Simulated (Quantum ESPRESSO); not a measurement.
# BaMn2As2: which magnetic order is lowest, part 2 of 3

Does BaMn2As2 prefer parallel or opposed moments, or none?

Quantum ESPRESSO 7.5; PBE; plane waves with GBRV 1.5 PBE potentials, no spin-orbit coupling.

So far, absolute magnetization (μB): step 2 (run 1 (ferro ++)) 8.27.

**3. Run 2, typed as antiferro +−**

Contents of pw.in:

```
&CONTROL
  calculation = 'scf'
  prefix = 'pwscf'
  outdir = './tmp'
  pseudo_dir = './pseudo'
  disk_io = 'nowf'
/
&SYSTEM
  ibrav = 0
  celldm(1) = 8
  nat = 5
  ntyp = 4
  ecutwfc = 40
  ecutrho = 280
  nbnd = 34
  occupations = 'smearing'
  smearing = 'fd'
  degauss = 0.00367493
  nspin = 2
  starting_magnetization(1) = 0
  starting_magnetization(2) = 0.2333
  starting_magnetization(3) = -0.2333
  starting_magnetization(4) = 0
/
&ELECTRONS
  conv_thr = 1d-08
  electron_maxstep = 150
  mixing_beta = 0.3
/
ATOMIC_SPECIES
Ba    137.3270 ba_pbe_v1.uspp.F.UPF
Mn1    54.9380 mn_pbe_v1.5.uspp.F.UPF
Mn2    54.9380 mn_pbe_v1.5.uspp.F.UPF
As     74.9216 as_pbe_v1.uspp.F.UPF
CELL_PARAMETERS alat
  -0.5035741596993    0.5035741596993    1.5803981602362
   0.5035741596993   -0.5035741596993    1.5803981602362
   0.5035741596993    0.5035741596993   -1.5803981602362
ATOMIC_POSITIONS crystal
Ba      0.0000000000    0.0000000000    0.0000000000
Mn1     0.7500000000    0.2500000000    0.5000000000
Mn2     0.2500000000    0.7500000000    0.5000000000
As      0.6380767200    0.6380767200    0.0000000000
As      0.3619232800    0.3619232800    0.0000000000
K_POINTS automatic
10 10 10 0 0 0
```

Started as:

```
$ OMP_NUM_THREADS=1 mpirun -n 4 pw.x -nk 4 -in pw.in > pw.out
```

The program printed:

```text
[banner, memory and clock lines left out]
Program PWSCF v.7.5 starts

     Message from routine setup:
     using ibrav=0 with symmetry is DISCOURAGED, use correct ibrav instead

     bravais-lattice index     =            0
     lattice parameter (alat)  =       8.0000  a.u.
     unit-cell volume          =     820.7735 (a.u.)^3
     number of atoms/cell      =            5
     number of atomic types    =            4
     number of electrons       =        50.00
     number of Kohn-Sham states=           34
     kinetic-energy cutoff     =      40.0000  Ry
     charge density cutoff     =     280.0000  Ry
     scf convergence threshold =      1.0E-08
     mixing beta               =       0.3000
     number of iterations used =            8  plain     mixing
     Exchange-correlation= SLA  PW   PBE  PBE
                           (   1   4   3   4   0   0   0)

     celldm(1)=   8.000000  celldm(2)=   0.000000  celldm(3)=   0.000000
     celldm(4)=   0.000000  celldm(5)=   0.000000  celldm(6)=   0.000000

     crystal axes: (cart. coord. in units of alat)
               a(1) = (  -0.503574   0.503574   1.580398 )
               a(2) = (   0.503574  -0.503574   1.580398 )
               a(3) = (   0.503574   0.503574  -1.580398 )

     reciprocal axes: (cart. coord. in units 2 pi/alat)
               b(1) = ( -0.000000  0.992902  0.316376 )
               b(2) = (  0.992902 -0.000000  0.316376 )
               b(3) = (  0.992902  0.992902  0.000000 )

     PseudoPot. # 1 for Ba read from file:
     ba_pbe_v1.uspp.F.UPF
     Pseudo is Ultrasoft + core correction, Zval = 10.0

     PseudoPot. # 2 for Mn read from file:
     mn_pbe_v1.5.uspp.F.UPF
     Pseudo is Ultrasoft + core correction, Zval = 15.0

     PseudoPot. # 3 for Mn read from file:
     mn_pbe_v1.5.uspp.F.UPF
     Pseudo is Ultrasoft + core correction, Zval = 15.0

     PseudoPot. # 4 for As read from file:
     as_pbe_v1.uspp.F.UPF
     Pseudo is Ultrasoft + core correction, Zval =  5.0

     atomic species   valence    mass     pseudopotential
     Ba               10.00   137.32700     Ba( 1.00)
     Mn1              15.00    54.93800     Mn( 1.00)
     Mn2              15.00    54.93800     Mn( 1.00)
     As                5.00    74.92160     As( 1.00)

     Starting magnetic structure
     atomic species   magnetization
     Ba              0.000
     Mn1             0.233
     Mn2            -0.233
     As              0.000

      8 Sym. Ops. (no inversion) found

   Cartesian axes

     site n.     atom                  positions (alat units)
         1        Ba     tau(   1) = (   0.0000000   0.0000000   0.0000000  )
         2        Mn1    tau(   2) = (   0.0000000   0.5035742   0.7901991  )
         3        Mn2    tau(   3) = (   0.5035742   0.0000000   0.7901991  )
         4        As     tau(   4) = (  -0.0000000   0.0000000   2.0168305  )
         5        As     tau(   5) = (  -0.0000000  -0.0000000   1.1439658  )

     number of k points=   102  Fermi-Dirac smearing, width (Ry)=  0.0037

     Number of k-points >= 100: set verbosity='high' to print them.

     Dense  grid:    64911 G-vectors     FFT dimensions: (  75,  75,  75)

     Smooth grid:    28015 G-vectors     FFT dimensions: (  60,  60,  60)

     Check: negative core charge=   -0.000019
     Generating pointlists ...
     new r_m :   0.3445 (alat units)  2.7563 (a.u.) for type    1
     new r_m :   0.2539 (alat units)  2.0309 (a.u.) for type    2
     new r_m :   0.2539 (alat units)  2.0309 (a.u.) for type    3
     new r_m :   0.2539 (alat units)  2.0309 (a.u.) for type    4

     Initial potential from superposition of free atoms

     starting charge      48.9843, renormalised to      50.0000

     negative rho (up, down):  4.844E-02 4.844E-02
     Starting wfcs are   47 randomized atomic wfcs

     Self-consistent Calculation

     iteration #  1     ecut=    40.00 Ry     beta= 0.30
     Davidson diagonalization with overlap
     ethr =  1.00E-02,  avg # of iterations =  2.0

     negative rho (up, down):  4.679E-02 4.679E-02

     total energy              =    -573.13841228 Ry
     estimated scf accuracy    <       1.28873286 Ry

     total magnetization       =    -0.00 Bohr mag/cell
     absolute magnetization    =     7.51 Bohr mag/cell

     iteration #  2     ecut=    40.00 Ry     beta= 0.30
     Davidson diagonalization with overlap
     ethr =  2.58E-03,  avg # of iterations =  2.5

     negative rho (up, down):  4.637E-02 4.637E-02

     total energy              =    -573.23312562 Ry
     estimated scf accuracy    <       1.59759420 Ry

     total magnetization       =     0.00 Bohr mag/cell
     absolute magnetization    =     6.57 Bohr mag/cell

     [... further iterations left out ...]

     iteration # 14     ecut=    40.00 Ry     beta= 0.30
     Davidson diagonalization with overlap
     ethr =  2.16E-10,  avg # of iterations =  2.1

     negative rho (up, down):  4.368E-02 4.368E-02

     total energy              =    -573.47663299 Ry
     estimated scf accuracy    <       0.00000002 Ry

     total magnetization       =    -0.00 Bohr mag/cell
     absolute magnetization    =     8.33 Bohr mag/cell

     iteration # 15     ecut=    40.00 Ry     beta= 0.30
     Davidson diagonalization with overlap
     ethr =  4.00E-11,  avg # of iterations =  3.6

     negative rho (up, down):  4.368E-02 4.368E-02

     Magnetic moment per site  (integrated on atomic sphere of radius R)
     atom   1 (R=0.345)  charge=  8.0024  magn=  0.0000
     atom   2 (R=0.254)  charge= 13.2962  magn=  3.7195
     atom   3 (R=0.254)  charge= 13.2963  magn= -3.7195
     atom   4 (R=0.254)  charge=  3.0820  magn=  0.0000
     atom   5 (R=0.254)  charge=  3.0820  magn=  0.0000

     End of self-consistent calculation

     Number of k-points >= 100: set verbosity='high' to print the bands.

     the Fermi energy is     9.2643 ev

!    total energy              =    -573.47663300 Ry
     estimated scf accuracy    <          1.0E-09 Ry
     smearing contrib. (-TS)   =      -0.00005450 Ry
     internal energy E=F+TS    =    -573.47657849 Ry

     The total energy is F=E-TS. E is the sum of the following terms:
     one-electron contribution =    -374.10517369 Ry
     hartree contribution      =     203.69292248 Ry
     xc contribution           =    -144.18884305 Ry
     ewald contribution        =    -258.87548423 Ry

     total magnetization       =    -0.00 Bohr mag/cell
     absolute magnetization    =     8.33 Bohr mag/cell

     convergence has been achieved in  15 iterations
```

It took 4.7 min on 4 MPI ranks of Arm Neoverse V2, shared host; peak memory 1.2 GiB.

Spin moment in the atom's sphere by atom:

```
atom  spin moment in the atom's sphere (μB)
 Ba1                                   0.00
 Mn2                                   3.72
 Mn3                                  -3.72
 As4                                   0.00
 As5                                   0.00
```

Read from the output:

| Property | Result |
| --- | --- |
| smearing term TS | 7.42e-4 eV |
| magnetization | 0 μB |
| absolute magnetization | 8.326 μB |
| final state | antiferromagnetic |

Spin density in the ac plane of the conventional cell at fractional y = 0.000, with atoms of Ba and Mn and As within 0.2 Å of it.

Ten even steps from '0' (-4.8 e/Å³) to '9' (4.7 e/Å³), each cell a mean:
```
55555555555555
55555555555555
55555555555555
55555555555555
55555555555555
55555699755555
55555578655555
55555555555555
55555555555555
55555555555555
55555555555555
55555555555555
55555555555555
55555555555555
55555555555555
55555554555555
55554444445555
55544300244555
55544421344555
55554444444555
55555555555555
55555555555555
55555555555555
55555555555555
```
Columns run along a (4.3 Å), rows up along c (13.4 Å), edges of the conventional cell, whose origin can differ from the input's. Atoms in or near the plane, at fractional coordinates: Ba at (0.00, 0.00), Mn at (0.50, 0.75), Mn at (0.50, 0.25), As at (0.00, 0.64), As at (0.00, 0.36).

Valence density in the ac plane of the conventional cell at fractional y = 0.000, with atoms of Ba and Mn and As within 0.2 Å of it. It is the smooth field of the valence electrons, not physical close to the nuclei.

Values in e/Å³, 24 rows by 14 columns, each cell a mean:
```
 0  1  1  1  0  0  0  0  0  0  0  1  1  1
 1  1  1  0  0  0  0  0  0  0  0  0  1  1
 0  0  0  0  0  0  0  0  0  0  0  0  0  0
 0  0  0  0  0  0  0  0  0  0  0  0  0  0
 0  0  0  0  0  1  2  2  1  0  0  0  0  0
 0  0  0  0  1  5 15 14 11  2  0  0  0  0
 0  0  0  0  1  3 11 12  7  1  0  0  0  0
 0  0  1  0  0  0  1  1  1  0  0  0  1  0
 2  0  1  0  0  0  0  0  0  0  0  1  0  1
 0  0  0  0  0  0  0  0  0  0  0  0  1  0
 0  0  0  0  0  0  0  0  0  0  0  0  0  0
 0  0  0  0  0  0  0  0  0  0  0  0  0  0
 0  0  0  0  0  0  0  0  0  0  0  0  0  0
 0  0  0  0  0  0  0  0  0  0  0  0  0  0
 1  0  1  0  0  0  0  0  0  0  0  0  0  0
 1  0  1  0  0  0  0  0  0  0  0  1  0  1
 0  0  0  0  0  1  2  2  1  0  0  0  0  0
 0  0  0  0  1  5 15 14 11  2  0  0  0  0
 0  0  0  0  1  3 11 12  7  1  0  0  0  0
 0  0  0  0  0  0  1  1  0  0  0  0  0  0
 0  0  0  0  0  0  0  0  0  0  0  0  0  0
 0  0  0  0  0  0  0  0  0  0  0  0  0  0
 1  1  1  0  0  0  0  0  0  0  0  1  1  1
-1  1  1  1  0  0  0  0  0  0  0  1  1  0
```
Columns run along a (4.3 Å), rows up along c (13.4 Å), edges of the conventional cell, whose origin can differ from the input's. Atoms in or near the plane, at fractional coordinates: Ba at (0.00, 0.00), Mn at (0.50, 0.75), Mn at (0.50, 0.25), As at (0.00, 0.64), As at (0.00, 0.36).

**4. Start 3: antiferro q=(0,1/2,0) +−+−**

The cell is doubled to 10 atoms to hold this order. The wavevector q is in fractions of the reciprocal vectors of the crystal's primitive cell, as the cells of these inputs are built from it; moments change sign between cells as cos(2π q·R).

Contents of pw.in:

```
&CONTROL
  calculation = 'scf'
  prefix = 'pwscf'
  outdir = './tmp'
  pseudo_dir = './pseudo'
  disk_io = 'nowf'
/
&SYSTEM
  ibrav = 0
  celldm(1) = 8
  nat = 10
  ntyp = 4
  ecutwfc = 40
  ecutrho = 280
  nbnd = 64
  occupations = 'smearing'
  smearing = 'fd'
  degauss = 0.00367493
  nspin = 2
  starting_magnetization(1) = 0
  starting_magnetization(2) = 0.2333
  starting_magnetization(3) = -0.2333
  starting_magnetization(4) = 0
/
&ELECTRONS
  conv_thr = 2d-08
  electron_maxstep = 150
  mixing_beta = 0.3
/
ATOMIC_SPECIES
Ba    137.3270 ba_pbe_v1.uspp.F.UPF
Mn1    54.9380 mn_pbe_v1.5.uspp.F.UPF
Mn2    54.9380 mn_pbe_v1.5.uspp.F.UPF
As     74.9216 as_pbe_v1.uspp.F.UPF
CELL_PARAMETERS alat
  -0.5035741596993    0.5035741596993    1.5803981602362
   1.0071483193986   -1.0071483193986    3.1607963204723
   0.5035741596993    0.5035741596993   -1.5803981602362
ATOMIC_POSITIONS crystal
Ba      0.0000000000    0.0000000000    0.0000000000
Ba      0.0000000000    0.5000000000    0.0000000000
Mn1     0.7500000000    0.1250000000    0.5000000000
Mn2     0.7500000000    0.6250000000    0.5000000000
Mn1     0.2500000000    0.3750000000    0.5000000000
Mn2     0.2500000000    0.8750000000    0.5000000000
As      0.6380767200    0.3190383600    0.0000000000
As      0.6380767200    0.8190383600    0.0000000000
As      0.3619232800    0.1809616400    0.0000000000
As      0.3619232800    0.6809616400    0.0000000000
K_POINTS automatic
10 5 10 0 0 0
```

The program printed:

```text
     [... lines left out ...]
Program PWSCF v.7.5 starts
     [... lines left out ...]
     number of atoms/cell      =           10
     [... lines left out ...]
     number of electrons       =       100.00
     number of Kohn-Sham states=           64
     kinetic-energy cutoff     =      40.0000  Ry
     charge density cutoff     =     280.0000  Ry
     scf convergence threshold =      2.0E-08
     [... lines left out ...]
      4 Sym. Ops., with inversion, found ( 2 have fractional translation)
     [... lines left out ...]
     number of k points=   141  Fermi-Dirac smearing, width (Ry)=  0.0037
     [... lines left out ...]
     iteration # 16     ecut=    40.00 Ry     beta= 0.30
     [... lines left out ...]
     Magnetic moment per site  (integrated on atomic sphere of radius R)
     atom   1 (R=0.345)  charge=  8.0097  magn=  0.0000
     atom   2 (R=0.345)  charge=  8.0097  magn=  0.0000
     atom   3 (R=0.254)  charge= 13.2990  magn=  3.7317
     atom   4 (R=0.254)  charge= 13.2990  magn= -3.7317
     atom   5 (R=0.254)  charge= 13.2990  magn=  3.7317
     atom   6 (R=0.254)  charge= 13.2990  magn= -3.7317
     atom   7 (R=0.254)  charge=  3.0796  magn=  0.0013
     atom   8 (R=0.254)  charge=  3.0796  magn= -0.0013
     atom   9 (R=0.254)  charge=  3.0796  magn=  0.0013
     atom  10 (R=0.254)  charge=  3.0796  magn= -0.0013
     [... lines left out ...]
     the Fermi energy is     9.2885 ev
!    total energy              =   -1146.90042781 Ry
     estimated scf accuracy    <          1.7E-09 Ry
     smearing contrib. (-TS)   =      -0.00310317 Ry
     [... lines left out ...]
     total magnetization       =    -0.00 Bohr mag/cell
     absolute magnetization    =    16.75 Bohr mag/cell
     convergence has been achieved in  16 iterations
```

Run time: 33 min. Hardware: 4 MPI ranks; peak memory 3.4 GiB.

Spin moment in the atom's sphere by atom:

```
atom  spin moment in the atom's sphere (μB)
 Ba1                                   0.00
 Ba2                                   0.00
 Mn3                                   3.73
 Mn4                                  -3.73
 Mn5                                   3.73
 Mn6                                  -3.73
 As7                                   0.00
 As8                                   0.00
 As9                                   0.00
As10                                   0.00
```

Numbers from this step:

```yaml
smearing_term_ts: 0.04222 eV
magnetization: 0 μB
absolute_magnetization: 16.75 μB
final_state: antiferromagnetic
```

(Part 2 of 3 ends here.)

[Logs and program files are shortened in this print: banners, set-up blocks, solver, clock and traceback lines can be left out without a mark of their own.]

[Logs are printed without paths, hosts, clocks, repeated set-up lines and the standing remarks that a program may print on its own settings, such as how far it seeks lower states.]

[Hosts, paths, dates, database ids (printed as entryN), source tags and the programs' standing remarks are cut or masked in the printed files.]

[Where a cell is said to come from a database of computed structures, the database is the Materials Project.]
